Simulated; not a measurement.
# Nb (Im-3m, 1 atom in the cell): converging a phonon calculation, part 2 of 2

Wanted: convergence of the phonons of Nb (Im-3m, 1 atom in the cell) against cost.

DFT PBEsol, scalar-relativistic, plane waves, PAW.

So far. Step 10 (Another k mesh, k-mesh 16×16×16, q mesh 2×2×2): Against step 4 (now k-mesh 16×16×16), the lowest mode on the q mesh (acoustic modes at Γ apart) goes from 141 cm⁻¹ to 149 cm⁻¹ and the mean frequency goes from 161 cm⁻¹ to 166 cm⁻¹. The relaxed cell has a = 3.271 Å (conventional setting).

The database entry behind the starting cell differs from later determinations by our own check (about 0.8 % long, hydrogen-cycled sample), so it need not match the best structure at ambient conditions.

### Step 13. Comparing the runs

Times are for 4 threads of Arm Neoverse V2, shared host. The series side by side:

```
no.    k-mesh  lowest mode on the q mesh (acoustic modes at Γ apart) (cm⁻¹)  highest frequency on the path or at a solved wavevector (cm⁻¹)   time  memory (GiB)
  1  16×16×16                                                         149.4                                                           219.1  8.8 s          0.73
  2  20×20×20                                                         141.3                                                           217.8   16 s           1.1
  3  30×30×30                                                         140.8                                                           219.4   52 s           3.1
```

The phonon density of states has structure finer than the step of the table below, so its rows give means over 5 cm⁻¹, whole bins alone (the curve runs from 1 to 219 cm⁻¹). Peaks (cm⁻¹: height): 16×16×16 189.0: 0.0703; 20×20×20 173.0: 0.0535, 183.0: 0.0608; 30×30×30 171.0: 0.0502, 181.0: 0.0577.

The runs together. Table of phonon density of states by wavenumber; means over each step; values in 1/cm⁻¹/cell:

| wavenumber (cm⁻¹) | 16×16×16 | 20×20×20 | 30×30×30 |
| --- | --- | --- | --- |
| 5 | 7.5e-6 | 7.5e-6 | 7.5e-6 |
| 10 | 2.5e-5 | 2.5e-5 | 2.5e-5 |
| 15 | 5.1e-5 | 6.1e-5 | 6.1e-5 |
| 20 | 1.1e-4 | 1.3e-4 | 1.3e-4 |
| 25 | 2.2e-4 | 2.4e-4 | 2.5e-4 |
| 30 | 3.1e-4 | 3.5e-4 | 3.5e-4 |
| 35 | 4.3e-4 | 4.9e-4 | 4.9e-4 |
| 40 | 5.7e-4 | 6.5e-4 | 6.5e-4 |
| 45 | 7.4e-4 | 8.3e-4 | 8.4e-4 |
| 50 | 9.4e-4 | 0.00105 | 0.00107 |
| 55 | 0.00115 | 0.00129 | 0.00131 |
| 60 | 0.00139 | 0.00157 | 0.00159 |
| 65 | 0.00168 | 0.00189 | 0.00192 |
| 70 | 0.00199 | 0.00224 | 0.00227 |
| 75 | 0.00233 | 0.00264 | 0.00268 |
| 80 | 0.00274 | 0.00311 | 0.00315 |
| 85 | 0.00319 | 0.00362 | 0.00368 |
| 90 | 0.00368 | 0.00421 | 0.00427 |
| 95 | 0.00426 | 0.00487 | 0.00495 |
| 100 | 0.00490 | 0.00564 | 0.00573 |
| 105 | 0.00565 | 0.00652 | 0.00663 |
| 110 | 0.00649 | 0.00756 | 0.00768 |
| 115 | 0.00748 | 0.00877 | 0.00892 |
| 120 | 0.00863 | 0.0102 | 0.0104 |
| 125 | 0.01000 | 0.0120 | 0.0123 |
| 130 | 0.0117 | 0.0143 | 0.0146 |
| 135 | 0.0137 | 0.0175 | 0.0179 |
| 140 | 0.0164 | 0.0229 | 0.0238 |
| 145 | 0.0204 | 0.0281 | 0.0286 |
| 150 | 0.0271 | 0.0308 | 0.0313 |
| 155 | 0.0311 | 0.0341 | 0.0348 |
| 160 | 0.0344 | 0.0364 | 0.0360 |
| 165 | 0.0386 | 0.0345 | 0.0347 |
| 170 | 0.0387 | 0.0415 | 0.0442 |
| 175 | 0.0431 | 0.0465 | 0.0445 |
| 180 | 0.0492 | 0.0476 | 0.0510 |
| 185 | 0.0498 | 0.0555 | 0.0503 |
| 190 | 0.0589 | 0.0358 | 0.0321 |
| 195 | 0.0347 | 0.0251 | 0.0237 |
| 200 | 0.0241 | 0.0191 | 0.0185 |
| 205 | 0.0178 | 0.0145 | 0.0143 |
| 210 | 0.0128 | 0.0103 | 0.0106 |
| 215 | 0.00754 | 0.00519 | 0.00649 |

The runs together, line C_V. The C_V by temperature; values in J/mol-atom/K:

```
temperature (K)  16×16×16  20×20×20  30×30×30
              0         0         0         0
             50      5.45      5.84      5.88
            100      15.8      16.2      16.2
            150      20.2      20.4      20.4
            200      22.1      22.2      22.3
            250      23.1      23.2      23.2
            300      23.6      23.7      23.7
            350      24.0      24.0      24.0
            400      24.2      24.2      24.2
            450      24.3      24.4      24.4
            500      24.5      24.5      24.5
            550      24.5      24.6      24.6
            600      24.6      24.6      24.6
            650      24.7      24.7      24.7
            700      24.7      24.7      24.7
            750      24.7      24.7      24.7
            800      24.8      24.8      24.8
            850      24.8      24.8      24.8
            900      24.8      24.8      24.8
            950      24.8      24.8      24.8
           1000      24.8      24.8      24.8
```

### Step 14. Another cutoff, cutoff 170 eV, q mesh 2×2×2

The cutoff is set to 170 eV on a small fixed q mesh.

Contents of input.yaml:

```yaml
crystal:
  lattice:
    - [-1.635410055, 1.635410055, 1.635410055]
    - [1.635410055, -1.635410055, 1.635410055]
    - [1.635410055, 1.635410055, -1.635410055]
  atoms:
    - { symbol: Nb, position: [0.0, 0.0, 0.0] }
kpoints:
  mp_grid: { grid: [20, 20, 20] }
hamiltonian:
  xc: pbesol
scf:
  occupations: { method: methfessel_paxton, width: 0.2 }
output:
  eigenvalues: true
phonons:
  method: dfpt
  qmesh: [2, 2, 2]
  temperatures: { t_max: 1000, t_step: 50 }
  qpath:
    path:
      - [[0.0, 0.0, 0.0], [0.5, -0.5, 0.5], [0.0, 0.0, 0.5], [0.0, 0.0, 0.0], [0.25, 0.25, 0.25], [0.5, -0.5, 0.5]]
      - [[0.25, 0.25, 0.25], [0.0, 0.0, 0.5]]
    npoints: 10
basis:
  ecutwfc: 170
```

Command:

```bash
$ dft run input.yaml --threads 4 --pin off --max-ram 7168MiB --backend cpu --events-out ev --progress --plain --runs-dir out
```

Run time: 8.1 s. Hardware: 4 threads of Arm Neoverse V2, shared host; peak memory 0.77 GiB; 28 s of CPU time.

The run finished; it serves as a test, and its numbers are not taken as the result.

### Step 15. Another cutoff, cutoff 230 eV, q mesh 2×2×2

The cutoff is set to 230 eV on a small fixed q mesh.

Edit input.yaml of step 14 so:

```diff
@@ -25,2 +25,2 @@
 basis:
-  ecutwfc: 170
+  ecutwfc: 230
```

Elapsed: 9.1 s, on 4 threads; peak memory 0.8 GiB.

The run finished; it serves as a test, and its numbers are not taken as the result.

### Step 16. Another cutoff, cutoff 290 eV, q mesh 2×2×2

The cutoff is set to 290 eV on a small fixed q mesh.

Edit input.yaml of step 15 so:

```diff
@@ -25,2 +25,2 @@
 basis:
-  ecutwfc: 230
+  ecutwfc: 290
```

Run time: 11 s. Hardware: 4 threads; peak memory 0.9 GiB.

The run finished; it serves as a test, and its numbers are not taken as the result.

### Step 17. Another cutoff, cutoff 360 eV, q mesh 2×2×2

The cutoff is set to 360 eV on a small fixed q mesh.

Edit input.yaml of step 16 so:

```diff
@@ -25,2 +25,2 @@
 basis:
-  ecutwfc: 290
+  ecutwfc: 360
```

It took 14 s on 4 threads; peak memory 1 GiB.

### Step 18. Another cutoff, cutoff 550 eV, q mesh 2×2×2

The cutoff is set to 550 eV on a small fixed q mesh.

Edit input.yaml of step 17 so:

```diff
@@ -25,2 +25,2 @@
 basis:
-  ecutwfc: 360
+  ecutwfc: 550
```

Wall time 26 s (4 threads); peak memory 1.4 GiB; 96 s of CPU time.

Frequencies (cm⁻¹) solved at each irreducible wavevector; negative means imaginary. Frequencies by wavevector, by row:

```csv
q in reciprocal lattice units,star,mode 1,mode 2,mode 3
0 0 0,1,0,0,0
0 0 -0.5,6,141.3,172.4,186.4
-0.5 -0.5 -0.5,1,217.8,217.8,217.8
```

Against step 4 (now cutoff 550 eV), the highest frequency on the path or at a solved wavevector stays at 218 cm⁻¹.

### Step 19. Outcome

| Quantity | Value |
| --- | --- |
| mean frequency, q mesh 2×2×2 | 161 cm⁻¹ |
| mean frequency, q mesh 3×3×3 | 143 cm⁻¹ |
| mean frequency, q mesh 6×6×6 | 146 cm⁻¹ |
| lowest mode on the q mesh (acoustic modes at Γ apart), k-mesh 6×6×6 | 165 cm⁻¹ |
| lowest mode on the q mesh (acoustic modes at Γ apart), k-mesh 10×10×10 | 105 cm⁻¹ |
| lowest mode on the q mesh (acoustic modes at Γ apart), k-mesh 16×16×16 | 149 cm⁻¹ |
| lowest mode on the q mesh (acoustic modes at Γ apart), k-mesh 20×20×20 | 141 cm⁻¹ |
| lowest mode on the q mesh (acoustic modes at Γ apart), k-mesh 30×30×30 | 141 cm⁻¹ |
| lowest mode on the q mesh (acoustic modes at Γ apart), cutoff 170 eV | -44.2 cm⁻¹ |
| lowest mode on the q mesh (acoustic modes at Γ apart), cutoff 230 eV | 132 cm⁻¹ |
| lowest mode on the q mesh (acoustic modes at Γ apart), cutoff 290 eV | 141 cm⁻¹ |
| lowest mode on the q mesh (acoustic modes at Γ apart), cutoff 360 eV | 141 cm⁻¹ |
| lowest mode on the q mesh (acoustic modes at Γ apart), cutoff 550 eV | 141 cm⁻¹ |

What this shows: Over the whole q mesh series, coarse runs included, the lowest frequency on the path runs from -36.7 to 0.0 cm⁻¹; the two finest runs still differ by up to 36.7 cm⁻¹, so convergence is not shown. The k mesh changes along this series too, so part of the change is its. Over the whole k mesh series, coarse runs included, the lowest mode on the q mesh (acoustic modes at Γ apart) runs from 104.5 to 165.1 cm⁻¹; from 20×20×20 on all solved modes stay within 1.6 cm⁻¹ of the finest run (30×30×30), against a tolerance of 2.2. Over the whole cutoff series, coarse runs included, the lowest mode on the q mesh (acoustic modes at Γ apart) runs from -44.2 to 141.5 cm⁻¹; from 290 eV on all solved modes stay within 0.4 cm⁻¹ of the finest run (550 eV), against a tolerance of 2.2. All runs share the cell relaxed at the base settings, which is not exactly at rest under another k mesh or cutoff. With no gap, or one that is small against the smearing, the frequencies hang on the k mesh and the smearing, most of all near Kohn anomalies. A phonon run warned that its eigensolver left some bands unconverged in a pass. These are harmonic frequencies at zero temperature: anharmonic shifts, linewidths and thermal expansion are left out.

[Logs are printed without paths, hosts, clocks, repeated set-up lines and the standing remarks that a program may print on its own settings, such as how far it seeks lower states.]

[Hosts, paths, dates, database ids (printed as entryN), source tags and the programs' standing remarks are cut or masked in the printed files.]
